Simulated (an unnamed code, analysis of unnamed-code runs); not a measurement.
# Moving an added hole between Br sites in MnBr2 (I4_1/amd), part 2 of 3

Question: does an added hole stay on the Br atom where it is started in MnBr2 (I4_1/amd), and if so, how high is the barrier for a hop to another Br site nearby? Model: a cell of 48 host atoms.

unnamed code; plane-wave PAW DFT, PBEsol+U; relaxation of all atoms of a supercell at fixed charge in a uniform background; PAW set soft_1.

So far. Step 2 (The cell without the carrier): The largest displacement from an ideal site is 0.024 Å.

## Step 3: The hole on the first site

The nearest neighbour or neighbours of the site start displaced and the site's starting moment is changed by the carrier's spin, since a carrier doesn't trap itself in the undistorted lattice.

File A.relax/input.yaml:

```yaml
crystal:
  lattice:
    - [10.95194635, -6.0e-08, 0.0]
    - [-6.0e-08, 10.95194635, 0.0]
    - [0.0, 0.0, 10.94977192]
  atoms:
    - { symbol: Mn, position: [0.374474, 0.374316, 0.642724], spin: 5.0 }
    - { symbol: Mn, position: [0.373955, 0.874688, 0.124271], spin: 5.0 }
    - { symbol: Mn, position: [0.874974, 0.37391, 0.124724], spin: 5.0 }
    - { symbol: Mn, position: [0.874366, 0.874626, 0.624667], spin: 5.0 }
    - { symbol: Mn, position: [0.375101, 0.12542, 0.875051], spin: -5.0 }
    - { symbol: Mn, position: [0.374677, 0.643278, 0.373897], spin: -5.0 }
    - { symbol: Mn, position: [0.874871, 0.124935, 0.375208], spin: -5.0 }
    - { symbol: Mn, position: [0.874664, 0.624482, 0.874476], spin: -5.0 }
    - { symbol: Mn, position: [0.125265, 0.124306, 0.624724], spin: 5.0 }
    - { symbol: Mn, position: [0.124134, 0.624613, 0.124825], spin: 5.0 }
    - { symbol: Mn, position: [0.624987, 0.12404, 0.125435], spin: 5.0 }
    - { symbol: Mn, position: [0.624406, 0.624419, 0.62492], spin: 5.0 }
    - { symbol: Mn, position: [0.124435, 0.374433, 0.874766], spin: -5.0 }
    - { symbol: Mn, position: [0.124455, 0.874353, 0.375322], spin: -5.0 }
    - { symbol: Mn, position: [0.642866, 0.374439, 0.374297], spin: -5.0 }
    - { symbol: Mn, position: [0.624732, 0.874582, 0.874867], spin: -5.0 }
    - { symbol: Br, position: [0.119719, 0.379503, 0.120166] }
    - { symbol: Br, position: [0.119528, 0.879424, 0.620404] }
    - { symbol: Br, position: [0.619781, 0.379568, 0.620074] }
    - { symbol: Br, position: [0.619139, 0.8793, 0.120278] }
    - { symbol: Br, position: [0.379807, 0.379873, 0.379271], spin: 1.0 }
    - { symbol: Br, position: [0.379837, 0.880151, 0.879317] }
    - { symbol: Br, position: [0.879688, 0.379478, 0.879293] }
    - { symbol: Br, position: [0.879705, 0.879912, 0.379419] }
    - { symbol: Br, position: [0.129911, 0.36925, 0.629356] }
    - { symbol: Br, position: [0.129311, 0.869492, 0.129642] }
    - { symbol: Br, position: [0.630093, 0.369008, 0.129381] }
    - { symbol: Br, position: [0.629661, 0.869446, 0.629612] }
    - { symbol: Br, position: [0.36952, 0.369996, 0.869891] }
    - { symbol: Br, position: [0.369437, 0.869745, 0.369901] }
    - { symbol: Br, position: [0.869599, 0.369706, 0.370201] }
    - { symbol: Br, position: [0.869584, 0.869272, 0.869984] }
    - { symbol: Br, position: [0.130247, 0.129599, 0.870115] }
    - { symbol: Br, position: [0.129867, 0.629499, 0.370195] }
    - { symbol: Br, position: [0.629906, 0.129778, 0.370535] }
    - { symbol: Br, position: [0.629833, 0.629532, 0.870164] }
    - { symbol: Br, position: [0.379958, 0.119537, 0.12035] }
    - { symbol: Br, position: [0.379691, 0.619515, 0.61977] }
    - { symbol: Br, position: [0.880196, 0.119444, 0.620357] }
    - { symbol: Br, position: [0.879606, 0.618983, 0.119903] }
    - { symbol: Br, position: [0.369985, 0.129617, 0.629617] }
    - { symbol: Br, position: [0.369195, 0.629725, 0.129084] }
    - { symbol: Br, position: [0.86999, 0.129212, 0.129778] }
    - { symbol: Br, position: [0.869455, 0.629585, 0.629111] }
    - { symbol: Br, position: [0.11969, 0.119345, 0.379469] }
    - { symbol: Br, position: [0.119526, 0.619343, 0.879451] }
    - { symbol: Br, position: [0.619927, 0.11936, 0.879928] }
    - { symbol: Br, position: [0.619661, 0.619594, 0.379459] }
total_charge: 1
basis:
  ecutwfc: 420
  xc_grid: 2
hamiltonian:
  xc: pbesol
  hubbard:
    sites:
      - { species: Mn, l: d, u_eff: 4.0 }
      - { species: Br, l: p, u_eff: 7.0 }
    projectors: ortho-atomic
  pseudopotentials: { kind: paw, paw: { folder: soft_1 }, xc_functional: pbe }
kpoints:
  mp_grid: { grid: [1, 1, 1] }
magnetization:
  spin_polarized: true
  initial_magnetization: 1
  spin_locking: { lock_magnetization: hard }
scf:
  occupations: { method: fermi_dirac, width: 0.01 }
  max_iter: 120
  lower_state_search: "off"
output:
  forces: true
relax:
  f_tol: 0.015
  max_steps: 70
  escape_saddle: false
checkpoint:
  write: "../A.relax.run"
  compress: false
  write_wavefunctions: true
  write_every: 100000
```

Started as:

```bash
$ dft run input.yaml --threads 8 --pin off --max-ram 17899MiB --backend cpu --events-out ev --progress --plain --runs-dir out
```

Numbers of over 12 decimals in the logs are rounded to 6 here.

Output:

```text
[...]
Crystal: 48 atoms, lattice volume = 1313.372 Å³
Basis set: ecut = 420 eV, 25677 PW (Γ), exchange–correlation on 150×150×150 points (8 copies of the dense FFT grid, shifted against one another)
Bands: 280, of which v1, the nominal top of the filled ones, is band 232 counted from 1 (231 counted from 0)
Symmetry: 1 space group operations
[...]
k-points: 1
[...]
Starting moments: Σ|m| = 81 μB on 17 of 48 sites
[...]
SCF iter   1: F=—  HF=-149477.944880 eV  |F-HF|=—  |Δ(HF+E_count)|=         —  Δρ=5.80e-2 (↑5.52e-2 ↓5.80e-2)  dr2=1.95e2  dr2_m=1.74e0  M=1.000 μB ∫|m|=75.635 μB  β_m=0.30  ethr=3.10e-3  ⟨swp⟩=5.0  Hψ=1824  notcnv=0  defer=16
[...]
SCF iter  15: F=-149452.863450 eV  HF=-149452.863445 eV  |F-HF|=4.59e-6  |Δ(HF+E_count)|=   7.44e-5  Δρ=1.16e-5 (↑2.04e-6 ↓1.16e-5)  dr2=2.29e-6  dr2_m=4.27e-7  M=1.000 μB ∫|m|=80.054 μB  ethr=8.18e-10  ⟨swp⟩=5.0  Hψ=1754  notcnv=0
SCF 1 converged in 15 iterations: F = -149452.863450 eV  dr2 = 2.29e-6
[...]
relax step   1: F+E_penalty+E_count = -149452.86344979 eV  Δ(F+E_penalty+E_count) = +0.000e0 eV  max|allowed force component| = 6.463e-1 eV/Å  Δτ_max = 0.0000 Å  (15 SCF iters, dr2 threshold 5.63e-6 eV, accepted)
[...]
relax step   2: F+E_penalty+E_count = -149453.16936232 eV  Δ(F+E_penalty+E_count) = -3.059e-1 eV  max|allowed force component| = 2.787e-1 eV/Å  Δτ_max = 0.1971 Å  (6 SCF iters, dr2 threshold 2.61e-5 eV, accepted)
relax step   3: F+E_penalty+E_count = -149453.24298482 eV  Δ(F+E_penalty+E_count) = -7.362e-2 eV  max|allowed force component| = 1.998e-1 eV/Å  Δτ_max = 0.0754 Å  (16 SCF iters, dr2 threshold 4.86e-6 eV, accepted)
relax step   4: F+E_penalty+E_count = -149453.28749640 eV  Δ(F+E_penalty+E_count) = -4.451e-2 eV  max|allowed force component| = 1.227e-1 eV/Å  Δτ_max = 0.1341 Å  (16 SCF iters, dr2 threshold 7.43e-6 eV, accepted)
relax step   5: F+E_penalty+E_count = -149453.31116953 eV  Δ(F+E_penalty+E_count) = -2.367e-2 eV  max|allowed force component| = 1.053e-1 eV/Å  Δτ_max = 0.2000 Å  (27 SCF iters, dr2 threshold 5.68e-6 eV, accepted)
relax step   6: F+E_penalty+E_count = -149453.32607409 eV  Δ(F+E_penalty+E_count) = -1.490e-2 eV  max|allowed force component| = 5.002e-2 eV/Å  Δτ_max = 0.0470 Å  (24 SCF iters, dr2 threshold 4.19e-6 eV, accepted)
relax step   7: F+E_penalty+E_count = -149453.32489357 eV  Δ(F+E_penalty+E_count) = +1.181e-3 eV  max|allowed force component| = 2.692e-1 eV/Å  Δτ_max = 0.1191 Å  (18 SCF iters, dr2 threshold 5.64e-7 eV, rejected (line search))
relax step   8: F+E_penalty+E_count = -149453.33881130 eV  Δ(F+E_penalty+E_count) = -1.274e-2 eV  max|allowed force component| = 1.176e-1 eV/Å  Δτ_max = 0.0541 Å  (13 SCF iters, accepted)
relax step   9: F+E_penalty+E_count = -149453.34520108 eV  Δ(F+E_penalty+E_count) = -6.390e-3 eV  max|allowed force component| = 4.162e-2 eV/Å  Δτ_max = 0.1000 Å  (24 SCF iters, dr2 threshold 3.12e-6 eV, accepted)
relax step  10: F+E_penalty+E_count = -149453.34656846 eV  Δ(F+E_penalty+E_count) = -1.367e-3 eV  max|allowed force component| = 1.676e-2 eV/Å  Δτ_max = 0.0174 Å  (13 SCF iters, accepted)
relax step  11: F+E_penalty+E_count = -149453.34702644 eV  Δ(F+E_penalty+E_count) = -4.580e-4 eV  max|allowed force component| = 2.069e-2 eV/Å  Δτ_max = 0.0234 Å  (17 SCF iters, accepted)
relax step  12: F+E_penalty+E_count = -149453.34148129 eV  Δ(F+E_penalty+E_count) = +5.545e-3 eV  max|allowed force component| = 6.576e-2 eV/Å  Δτ_max = 0.0581 Å  (14 SCF iters, rejected (line search))
SCF iter   1: F=—  HF=-149453.353275 eV  |F-HF|=—  |Δ(HF+E_count)|=         —  Δρ=1.25e-3 (↑1.25e-3 ↓1.06e-3)  dr2=2.84e-2  dr2_m=6.53e-3  M=1.000 μB ∫|m|=80.214 μB  β_m=0.30  ethr=6.14e-5  ⟨swp⟩=5.5  Hψ=1467  notcnv=0  defer=35
[...]
SCF iter  11: F=-149453.347669 eV  HF=-149453.347669 eV  |F-HF|=9.64e-8  |Δ(HF+E_count)|=   4.53e-6  Δρ=1.55e-6 (↑4.33e-7 ↓1.55e-6)  dr2=4.15e-8  dr2_m=7.38e-9  M=1.000 μB ∫|m|=80.214 μB  ethr=1.48e-11  ⟨swp⟩=5.5  Hψ=2051  notcnv=0
SCF 13 converged in 11 iterations: F = -149453.347669 eV  dr2 = 4.15e-8
relax step  13: F+E_penalty+E_count = -149453.34766900 eV  Δ(F+E_penalty+E_count) = -6.426e-4 eV  max|allowed force component| = 6.676e-3 eV/Å  Δτ_max = 0.0174 Å  (11 SCF iters, accepted)
NSCF: frozen V_eff on 1 k-points
[...]
SCF converged after 11 iterations
Stability checked in part: among states of this total moment the steps that led to this state did not find it unstable. No probe was made; neither looks for a lower state of another moment (fixed_total_moment; see scf.lower_state_search)
Magnetization: 1.0000 μB (232.0000 up, 231.0000 down)
Absolute magnetization: 80.2053 μB (∫|ρ↑−ρ↓|, with the PAW one-centre terms)
[...]
Per-site moments (μB) at R_I (Å): [(4.539875, 1.044873), (4.623567, 1.099263), (4.623622, 1.099301), [... 45 left out ...]
Free energy (F): -149453.347669 eV
[...]
Internal energy: -149453.347669 eV  (E = F + TS)
E sigma→0 (E₀):  -149453.347669 eV
Fermi energy:    3.406330 (↑ 4.077026, ↓ 3.404776) eV
[...]
--- Forces (eV/Å), atoms counted from 1 ---
  atom   1  Mn     0.00265545     0.00431684    -0.00463674
  atom   2  Mn     0.00003083     0.00007972    -0.00020989
  [... 3 atoms left out ...]
  atom   6  Mn    -0.00359396    -0.00506553     0.00013142
  [... 5 atoms left out ...]
  atom  12  Mn     0.00054655     0.00070664    -0.00184261
  [... 2 atoms left out ...]
  atom  15  Mn    -0.00538200    -0.00235845    -0.00129695
  [... 3 atoms left out ...]
  atom  19  Br    -0.00224365     0.00309032     0.00267128
  [... 1 atom left out ...]
  atom  21  Br     0.00146537     0.00021853     0.00371911
  [... 13 atoms left out ...]
  atom  35  Br    -0.00088756     0.00103357    -0.00275325
  [... 2 atoms left out ...]
  atom  38  Br     0.00262542    -0.00228203     0.00185244
  [... 2 atoms left out ...]
  atom  41  Br    -0.00152203    -0.00102197    -0.00110703
  [... 6 atoms left out ...]
  atom  48  Br    -0.00217565    -0.00147369    -0.00104493
  max |Σ_I F_I| component: 7.80e-5 eV/Å
--- Band table (eV) ---
[...]
Occupation matrices written to <dir>
--- Relaxed structure (13 steps of the walk, 11 accepted, 0 SCFs on fresh bases) ---
  F+E_penalty+E_count = -149453.34766900 eV   max|allowed force component| = 6.676e-3 eV/Å
  atoms:
    - { symbol: Mn, position: [0.381679, 0.381402, 0.664500] }
    - { symbol: Mn, position: [0.374594, 0.870864, 0.120465] }
    [... 3 atoms left out ...]
    - { symbol: Mn, position: [0.373300, 0.648178, 0.380043] }
    [... 5 atoms left out ...]
    - { symbol: Mn, position: [0.629172, 0.628970, 0.624675] }
    [... 2 atoms left out ...]
    - { symbol: Mn, position: [0.648409, 0.373047, 0.380046] }
    [... 3 atoms left out ...]
    - { symbol: Br, position: [0.615937, 0.379941, 0.617642] }
    [... 1 atom left out ...]
    - { symbol: Br, position: [0.358676, 0.358525, 0.338968] }
    [... 13 atoms left out ...]
    - { symbol: Br, position: [0.631526, 0.132651, 0.372974] }
    [... 2 atoms left out ...]
    - { symbol: Br, position: [0.380174, 0.615685, 0.617651] }
    [... 2 atoms left out ...]
    - { symbol: Br, position: [0.373745, 0.141384, 0.629830] }
    [... 6 atoms left out ...]
    - { symbol: Br, position: [0.611597, 0.611353, 0.378330] }
```

The job ended after 3.8 min (8 threads of Arm Neoverse V2, shared host; peak memory 2.3 GiB).

Step by step:

| step | energy less that of the first step (eV) | largest force component (eV/Å) |
| --- | --- | --- |
| 1 | 0.0000 | 0.6463 |
| 2 | -0.3059 | 0.2787 |
| 3 | -0.3795 | 0.1998 |
| 4 | -0.4240 | 0.1227 |
| 5 | -0.4477 | 0.1053 |
| 6 | -0.4626 | 0.0500 |
| 7 | -0.4614 | 0.2692 |
| 8 | -0.4754 | 0.1176 |
| 9 | -0.4818 | 0.0416 |
| 10 | -0.4831 | 0.0168 |
| 11 | -0.4836 | 0.0207 |
| 12 | -0.4780 | 0.0658 |
| 13 | -0.4842 | 0.0067 |

Relaxation steps 7, 12 were tried and not accepted.

The atoms that moved most (Å):

| atom | dx | dy | dz | length |
| --- | --- | --- | --- | --- |
| Br21 | -0.231 | -0.234 | -0.441 | 0.550 |
| Br29 | -0.012 | -0.018 | 0.276 | 0.277 |
| Mn1 | 0.079 | 0.078 | 0.238 | 0.263 |
| Br31 | 0.143 | 0.007 | -0.004 | 0.143 |
| Br30 | 0.012 | 0.138 | 0.000 | 0.139 |
| Br25 | 0.128 | 0.047 | 0.005 | 0.137 |
| Br41 | 0.041 | 0.129 | 0.002 | 0.135 |
| Br48 | -0.088 | -0.090 | -0.012 | 0.127 |

The moves above count from the input, in which the site's nearest neighbours were already displaced; the distances below compare with the cell without the carrier.

Distances from Br21 without and with the hole:

| atom | without (Å) | with (Å) |
| --- | --- | --- |
| Mn15 | 2.68 | 3.21 |
| Mn6 | 2.69 | 3.21 |
| Mn1 | 2.69 | 3.58 |
| Br37 | 4.02 | 3.60 |
| Br17 | 4.02 | 3.60 |

The largest changes of the moments are 0.82 μB on Br21, -0.09 μB on Mn1 and 0.07 μB on Mn15. The largest part sits on the chosen site.

## Step 4: The hole on the second site

The same start is made on the second site, to get the end of the hop.

File B.relax/input.yaml:

```yaml
crystal:
  lattice:
    - [10.95194635, -6.0e-08, 0.0]
    - [-6.0e-08, 10.95194635, 0.0]
    - [0.0, 0.0, 10.94977192]
  atoms:
    - { symbol: Mn, position: [0.356486, 0.374316, 0.624733], spin: 5.0 }
    - { symbol: Mn, position: [0.373955, 0.874688, 0.124271], spin: 5.0 }
[... 12 atom lines left out ...]
    - { symbol: Mn, position: [0.624879, 0.374439, 0.356306], spin: -5.0 }
[... 3 atom lines left out ...]
    - { symbol: Br, position: [0.619781, 0.379568, 0.620074], spin: 1.0 }
[... 1 atom line left out ...]
    - { symbol: Br, position: [0.379807, 0.379873, 0.379271] }
[... 16 atom lines left out ...]
    - { symbol: Br, position: [0.379691, 0.619515, 0.61977] }
[... 9 atom lines left out ...]
    - { symbol: Br, position: [0.619661, 0.619594, 0.379459] }
total_charge: 1
basis:
  ecutwfc: 420
  xc_grid: 2
hamiltonian:
  xc: pbesol
  hubbard:
    sites:
      - { species: Mn, l: d, u_eff: 4.0 }
      - { species: Br, l: p, u_eff: 7.0 }
    projectors: ortho-atomic
  pseudopotentials: { kind: paw, paw: { folder: soft_1 }, xc_functional: pbe }
kpoints:
  mp_grid: { grid: [1, 1, 1] }
magnetization:
  spin_polarized: true
  initial_magnetization: 1
  spin_locking: { lock_magnetization: hard }
scf:
  occupations: { method: fermi_dirac, width: 0.01 }
  max_iter: 120
  lower_state_search: "off"
output:
  forces: true
relax:
  f_tol: 0.015
  max_steps: 70
  escape_saddle: false
checkpoint:
  write: "../B.relax.run"
  compress: false
  write_wavefunctions: true
  write_every: 100000
```

Output:

```text
[...]
Crystal: 48 atoms, lattice volume = 1313.372 Å³
Basis set: ecut = 420 eV, 25677 PW (Γ), exchange–correlation on 150×150×150 points (8 copies of the dense FFT grid, shifted against one another)
Bands: 280, of which v1, the nominal top of the filled ones, is band 232 counted from 1 (231 counted from 0)
Symmetry: 1 space group operations
[...]
k-points: 1
[...]
Starting moments: Σ|m| = 81 μB on 17 of 48 sites
[...]
SCF iter   1: F=—  HF=-149478.083074 eV  |F-HF|=—  |Δ(HF+E_count)|=         —  Δρ=5.77e-2 (↑5.52e-2 ↓5.77e-2)  dr2=1.93e2  dr2_m=1.73e0  M=1.000 μB ∫|m|=75.615 μB  β_m=0.30  ethr=3.10e-3  ⟨swp⟩=5.0  Hψ=1821  notcnv=0  defer=16
[...]
Occupation matrices written to <dir>
--- Relaxed structure (10 steps of the walk, 9 accepted, 0 SCFs on fresh bases) ---
  F+E_penalty+E_count = -149453.36406673 eV   max|allowed force component| = 1.238e-2 eV/Å
  atoms:
    - { symbol: Mn, position: [0.351806, 0.374300, 0.621225] }
    - { symbol: Mn, position: [0.373916, 0.874701, 0.125627] }
[...]
- { symbol: Mn, position: [0.370163, 0.629070, 0.375612] }
[...]
- { symbol: Mn, position: [0.624936, 0.647457, 0.621211] }
[...]
- { symbol: Mn, position: [0.618021, 0.381233, 0.334890] }
[...]
- { symbol: Br, position: [0.641238, 0.357988, 0.657058] }
    [... 1 atom left out ...]
    - { symbol: Br, position: [0.384294, 0.379971, 0.383323] }
    [... 13 atoms left out ...]
    - { symbol: Br, position: [0.625949, 0.141491, 0.369703] }
    [... 2 atoms left out ...]
    - { symbol: Br, position: [0.386416, 0.612825, 0.621689] }
    [... 2 atoms left out ...]
    - { symbol: Br, position: [0.368006, 0.133459, 0.627327] }
    [... 6 atoms left out ...]
    - { symbol: Br, position: [0.619270, 0.614958, 0.383315] }
[key lines of the parts left out:]
SCF converged after 6 iterations
Magnetization: 1.0000 μB (232.0000 up, 231.0000 down)
Free energy (F): -149453.364067 eV
Fermi energy:    3.393676 (↑ 4.068453, ↓ 3.388260) eV
```

Wall time 2.6 min (8 threads); peak memory 2.3 GiB.

Distances from Br19 without and with the hole:

| atom | without (Å) | with (Å) |
| --- | --- | --- |
| Mn12 | 2.68 | 3.20 |
| Mn1 | 2.68 | 3.20 |
| Mn15 | 2.69 | 3.55 |
| Br47 | 4.03 | 3.61 |
| Br23 | 4.02 | 3.61 |

The largest changes of the moments are 0.82 μB on Br19, 0.10 μB on Mn15 and -0.06 μB on Mn1. The largest part sits on the chosen site.

(Continued in part 3 of 3.)

[Logs are printed without paths, hosts, clocks, repeated set-up lines and the standing remarks that a program may print on its own settings, such as how far it seeks lower states.]

[Hosts, paths, dates, database ids (printed as entryN), source tags and the programs' standing remarks are cut or masked in the printed files.]
